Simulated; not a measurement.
# AlN (P6_3mc): Ag_Al, q = 0, part 2 of 2

Wanted: the geometry of Ag_Al at charge 0 in AlN (P6_3mc), and the states that it brings. We take a cell of 72 host atoms with 1 Al taken out and 1 Ag put in.

Plane-wave PAW DFT, r2SCAN; relaxation and single points of a defect supercell.

So far: The starting structure; Geometry, r2SCAN.

## 2. Geometry, r2SCAN (continued)

Level of this step: plane-wave PAW DFT, r2SCAN; relaxation of all atoms of a defect supercell; PAW set soft_1.

Relaxation path:

| step | energy less that of the first step (eV) | largest force component (eV/Å) |
| --- | --- | --- |
| 1 | 0.0000 | 6.7629 |
| 2 | -3.4797 | 2.4901 |
| 3 | -4.3559 | 0.8423 |
| 4 | -4.4893 | 0.7137 |
| 5 | -4.5420 | 0.2903 |
| 6 | -4.5540 | 0.1966 |
| 7 | -4.5626 | 0.0371 |
| 8 | -4.5631 | 0.0263 |
| 9 | -4.5636 | 0.0198 |

The atoms that moved most (Å, from the sites as typed, ahead of the random displacement, the mean shift of all atoms taken out):

| atom | dx | dy | dz | length |
| --- | --- | --- | --- | --- |
| N35 | 0.237 | -0.142 | -0.032 | 0.278 |
| N43 | -0.031 | 0.258 | -0.069 | 0.269 |
| N11 | -0.233 | -0.104 | -0.075 | 0.266 |
| N40 | 0.040 | -0.015 | 0.155 | 0.161 |
| Ag34 | 0.039 | -0.013 | -0.063 | 0.075 |
| Al37 | 0.050 | -0.027 | 0.028 | 0.063 |
| Al26 | 0.006 | -0.045 | 0.028 | 0.054 |
| N36 | 0.006 | -0.005 | 0.052 | 0.053 |

The largest force component ends at 0.0198 eV/Å, within the tolerance of 0.02 eV/Å. The energy fell by 4.56 eV, counted from the randomly displaced start.

Neighbours of Ag34 at the end:

| atom | distance (Å) |
| --- | --- |
| N35 | 2.105 |
| N40 | 2.118 |
| N43 | 2.149 |
| N11 | 2.161 |
| N36 | 2.964 |
| Al33 | 3.029 |
| Al41 | 3.058 |
| Al9 | 3.069 |
| Al58 | 3.107 |
| Al66 | 3.117 |
| Al26 | 3.120 |

## 3. Single point on the relaxed structure

Defect states can disperse in a cell of this size, so the energy is taken again at a 2×2×2 shifted mesh, on the relaxed structure. This run also reports how far each state near the gap is spread.

The sampling is now a 2×2×2 shifted mesh.

Contents of q0.point/input.yaml:

```yaml
crystal:
  checkpoint: "../q0.relax.run"
  host: checkpoint
basis:
  ecutwfc: 500
  xc_grid: 2
hamiltonian:
  xc: r2scan
  pseudopotentials: { kind: paw, paw: { folder: soft_1 } }
kpoints:
  mp_grid: { grid: [2, 2, 2], shift: [0.5, 0.5, 0.5] }
scf:
  occupations: { method: fermi_dirac, width: 0.01 }
  max_iter: 60
output:
  forces: true
  eigenvalues: true
  charged_corrections:
    epsilon: [4.49, 4.49, 4.72]
    static_epsilon: [8.15, 8.15, 9.65]
    defect_position: [0.444444, 0.555556, 0.499602]
  eigenstates: { localisation: true }
  populations: true
  band_densities: [{ bands: [v1, v1] }, { bands: [c1, c1] }]
  write_density: true
  write_potential: true
  volumetric_format: npy
checkpoint:
  read: "../q0.relax.run"
  write: "../q0.point.run"
  compress: false
  write_wavefunctions: false
  write_every: 100000
```

On the command line:

```
dft run input.yaml --threads 4 --pin off --max-ram 15073MiB --backend cpu --events-out ev --progress --plain --runs-dir out
```

Numbers of over 12 decimals in the logs are rounded to 6 here.

Log:

```text
[...]
crystal.checkpoint: the structure is that of <dir>, a `relax` run, at its step 9: its result, under r2scan at a charge of 0 e; 72 atoms read, 0 with a starting moment; crystal.structure_sha256 for this input is
[...]
Crystal: 72 atoms, lattice volume = 748.907 Å³
Basis set: ecut = 500 eV, 18913 PW (Γ), exchange–correlation on 144×144×150 points (8 copies of the dense FFT grid, shifted against one another)
Bands: 224, of which v1, the nominal top of the filled ones, is band 152 counted from 1 (151 counted from 0)
Symmetry: 1 space group operations
[...]
k-points: 4 of 8 (time reversal used)
[...]
Stability of the state it starts from, as read at its close in the unpolarized treatment: not read negative (Ritz values of 1 − χ₀K, real part plus size of imaginary part, from 1.1 to 1.1, by its mixing steps under no symmetry)
[...]
SCF iter  15: F=-40480.344127 eV  HF=-40480.344127 eV  |F-HF|=1.21e-8  |Δ(HF+E_count)|=   1.09e-8  Δρ=1.20e-6  dr2=1.44e-8  dr2_τ=3.81e-10  ethr=3.29e-11  ⟨swp⟩=11.2  Hψ=5635  notcnv=0
SCF 1 converged in 15 iterations: F = -40480.344127 eV  dr2 = 1.44e-8
[...]
SCF converged after 15 iterations
Free energy (F): -40480.344127 eV
[...]
Internal energy: -40480.327557 eV  (E = F + TS)
E sigma→0 (E₀):  -40480.335842 eV
Entropy (-TS):   -0.016570 eV (-0.230 meV/atom)
Fermi energy:    8.040159 eV
[...]
--- Forces (eV/Å), atoms counted from 1 ---
  atom   1  Al     0.06148737    -0.01610352    -0.05320093
  atom   2  Al     0.22633390    -0.10220742     0.14930356
  [... 6 atoms left out ...]
  atom   9  Al     0.09868026    -0.00871549    -0.20384467
  [... 1 atom left out ...]
  atom  11  N      0.14754111    -0.07177787    -0.11042855
  [... 1 atom left out ...]
  atom  13  Al     0.17355644     0.08811125     0.05503940
  [... 20 atoms left out ...]
  atom  34  Ag    -0.07292518     0.09659309    -0.07564415
  atom  35  N     -0.04191842    -0.05136787    -0.20270829
  atom  36  N     -0.08677973     0.05684519    -0.02467896
  [... 3 atoms left out ...]
  atom  40  N     -0.09588101     0.07708354     0.33153675
  atom  41  Al     0.04453256    -0.08552393    -0.20157102
  [... 1 atom left out ...]
  atom  43  N      0.07707799    -0.08742133    -0.03046722
  [... 1 atom left out ...]
  atom  45  Al     0.01172261    -0.19448750     0.07321698
  [... 27 atoms left out ...]
  max |Σ_I F_I| component: 3.27e-2 eV/Å
--- Band table (eV) ---
[...]
[... further k-points left out ...]
--- Löwdin populations: 72 sites ---
  site symbol       q [e]
     0     Al      1.8629
     1     Al      1.8837
  [... 6 atoms left out ...]
     8     Al      1.8865
  [... 1 atom left out ...]
    10      N      6.0493
  [... 1 atom left out ...]
    12     Al      1.8774
  [... 20 atoms left out ...]
    33     Ag     17.8953
    34      N      6.0080
    35      N      6.0455
  [... 3 atoms left out ...]
    39      N      5.9415
    40     Al      1.8867
  [... 1 atom left out ...]
    42      N      6.0410
  [... 1 atom left out ...]
    44     Al      1.8772
  [... 27 atoms left out ...]
  spilling = 0.008183 (of n_electrons = 304.000000)
--- Band densities, each state counted as filled ---
  window                                       electrons  max residual (eV)  cut levels
  bands: [v1, v1]                               2.000000             2.6e-9           0
  bands: [c1, c1]                               2.000000             1.1e-8           0
```

Wall time 2 min (4 threads of Arm Neoverse V1, shared host); peak memory 4.1 GiB.

Under r2SCAN at a 2×2×2 shifted mesh the largest force component on this structure is 0.33 eV/Å, so it isn't at rest in these settings.

From eigenstates.tsv, first k-point; energies on the run's zero. The participation number counts the atoms that a state is spread over, of 72; bands count from 0.

| spin | band | energy (eV) | occupation | participation | largest share on | share |
| --- | --- | --- | --- | --- | --- | --- |
| both | 146 | 6.687 | 2.00 | 42.6 | N19 | 0.04 |
| both | 147 | 6.733 | 2.00 | 37.1 | N36 | 0.06 |
| both | 148 | 6.815 | 2.00 | 37.9 | N28 | 0.05 |
| both | 149 | 6.869 | 2.00 | 40.7 | N11 | 0.05 |
| both | 150 | 7.643 | 2.00 | 6.4 | Ag34 | 0.27 |
| both | 151 | 7.885 | 2.00 | 7.8 | Ag34 | 0.23 |
| both | 152 | 8.060 | 0.24 | 6.7 | Ag34 | 0.25 |
| both | 153 | 13.124 | 0.00 | 67.9 | Al1 | 0.02 |
| both | 154 | 13.158 | 0.00 | 64.2 | N19 | 0.03 |
| both | 155 | 13.194 | 0.00 | 61.9 | Ag34 | 0.03 |
| both | 156 | 13.387 | 0.00 | 62.0 | Al18 | 0.03 |

Löwdin populations of the atoms near the centre, and their excess over far atoms of the same element, which can also hold differences between inequivalent host sites (the log counts sites from 0):

| atom | distance from the centre (Å) | electrons | excess |
| --- | --- | --- | --- |
| Ag34 | 0.07 | 17.895 | - |
| N40 | 2.06 | 5.941 | -0.126 |
| N11 | 2.15 | 6.049 | -0.018 |
| N43 | 2.15 | 6.041 | -0.026 |
| N35 | 2.16 | 6.008 | -0.059 |
| N36 | 3.02 | 6.045 | -0.022 |
| Al13 | 3.09 | 1.877 | 0.015 |
| Al45 | 3.09 | 1.877 | 0.015 |

Valence density in the ac plane at fractional y = 0.556, through the centre, with atoms of Al and N and Ag within 0.45 Å of it. It is the smooth field of the valence electrons, not physical close to the nuclei.

Values in e/Å³, 13 rows by 16 columns, each cell a mean:
```
 0  0  0  0  1  0  0  0  0  0  0  0  0  0  0  0
 0  0  0  0  0  0  0  0  0  0  0  0  0  0  0  0
 0  0  0  0  0  0  0  1  0  0  0  0  0  0  0  0
 1  2  2  1  0  0  2  3  1  0  0  1  3  2  0  0
 1  2  2  0  0  0  1  1  1  0  0  1  2  1  0  0
 0  0  0  0  0  0  2  4  1  0  0  0  0  0  0  0
 0  0  0  0  0  1  8 16  4  0  0  0  0  0  0  0
 0  0  0  0  0  0  1  3  1  0  0  0  0  0  0  0
 0  0  0  0  0  0  0  0  0  0  0  0  0  0  0  0
 0  1  1  0  0  0  1  1  1  0  0  1  1  1  0  0
 1  3  3  1  0  0  2  3  1  0  0  1  3  2  0  0
 0  1  1  0  0  0  1  1  0  0  0  0  1  1  0  0
 0  0  0  0  0  0  0  0  0  0  0  0  0  0  0  0
```
Columns run along a (9.3 Å), rows up along c (10.0 Å). Atoms in or near the plane, at fractional coordinates: Al at (0.11, 0.50), N at (0.11, 0.19), Al at (0.11, 0.00), N at (0.11, 0.69), Ag at (0.45, 0.49), N at (0.44, 0.20), Al at (0.45, 0.00), N at (0.45, 0.71), Al at (0.78, 0.50), N at (0.78, 0.19), Al at (0.78, 0.00), N at (0.78, 0.69).

Electrostatic potential energy in the ac plane at fractional y = 0.556, through the centre, with atoms of Al and N and Ag within 0.45 Å of it. With pseudopotentials it is smooth inside the atoms' cores, unlike the true potential.

Values in eV, 13 rows by 16 columns, each cell a mean:
```
  1  -1  -1   2   9   5  -2   0  -1   9   8  -2   1  -3   6   9
  9   6   7   9  10  10   8   6   9  10  10   8   6   8  10  10
  8   9   9   7   3   6   7   4   8   4   4   9   9   9   5   2
  3 -23 -21   4   1   5 -16 -32  -5   3   3  -3 -27 -12   4   1
  7 -16 -13   8   9  10  -1 -11   5  10  10   2 -19  -5   9   9
  3  -1  -2   5  10   8  -7 -13  -3  10   9   0  -1  -2   7  10
 -3   7   4   0  10   1 -15  -5 -15   7   8  -3   9   0   3   9
  6  -1   0   8  11   8  -5 -11  -1  10  10   5  -1   2   9  10
  9  10  10   9   8   9  10  10  10   8   8  10  10  10   8   7
  6  -2   0   5  -1   4  -1  -8   5   1   1   5  -5   2   3  -1
  3 -30 -26   5   6   7 -18 -31  -3   7   7  -6 -33 -16   7   6
  8  -4  -2   9  10   9   2  -3   6  10  10   5  -6   2  10  10
 -1   3   2   0   9   3  -1   5  -3   8   7  -3   6  -2   4   9
```
Columns run along a (9.3 Å; values clipped at the 3rd and 97th percentile), rows up along c (10.0 Å). Atoms in or near the plane, at fractional coordinates: Al at (0.11, 0.50), N at (0.11, 0.19), Al at (0.11, 0.00), N at (0.11, 0.69), Ag at (0.45, 0.49), N at (0.44, 0.20), Al at (0.45, 0.00), N at (0.45, 0.71), Al at (0.78, 0.50), N at (0.78, 0.19), Al at (0.78, 0.00), N at (0.78, 0.69).

From the caveats of place-levels on the r2SCAN run of this state at a 2×2×2 shifted mesh, each cut to its opening words:

- charge 0: its displacements don't fall off away from the defect: farther atoms stand 0.011 Å off the host's places

## 4. What came out

```json
{"charge": "0", "total moment": "none, the run has no spin polarisation", "energy over the lowest state of this charge, uncorrected": "0.33 eV", "energy gained in the first finished relaxation of this state as set up": "4.56 eV, from the randomly displaced start", "largest displacement from the ideal sites": "0.28 Å", "neighbours of Ag34": "N 2.10, N 2.12, N 2.15, N 2.16, N 2.96, Al 3.03, Al 3.06, Al 3.07 Å", "move of Ag34 off its site": "0.08 Å", "states at the filling edge": "filled in part"}
```

In words: At charge 0 the cell relaxes by 4.56 eV from its start (a figure that depends in part on that start) in its first finished relaxation; after the last one (r2SCAN) atoms stand up to 0.28 Å from the ideal sites. place-levels (r2SCAN) holds charge 0 at 2 μB (lowest) and 0 μB (0.33 eV over the lowest), and puts (+1/0) at 0.62 eV and (0/−1) at 1.44 eV above the valence top, with a gap of 4.88 eV. Another run of this charge, with another spin or start, lies 0.33 eV lower under r2SCAN at a 2×2×2 shifted mesh, so this is not the ground state. The energy fell by 4.564 eV from the randomly displaced start; against the sites as typed, N35 ends farthest off, by 0.28 Å, once the mean shift is taken out. Under r2SCAN at a 2×2×2 shifted mesh, some levels at the filling edge are filled in part, under a smearing of 0.01 eV. Limits: r2SCAN makes the gap too small and tends to spread out bound carriers; spin–orbit coupling, which can matter with heavy atoms, is left out; force components of up to 0.33 eV/Å remain in a run at the final settings.

[Logs are printed without paths, hosts, clocks, repeated set-up lines and the standing remarks that a program may print on its own settings, such as how far it seeks lower states.]

[Hosts, paths, dates, database ids (printed as entryN), source tags and the programs' standing remarks are cut or masked in the printed files.]

[A defect's name tells the site on which it was built; relaxed atoms can leave that site.]

[For some hosts the program warned that the k-mesh of the response run may be too coarse for force constants and the static dielectric constant; such warnings are not shown here.]
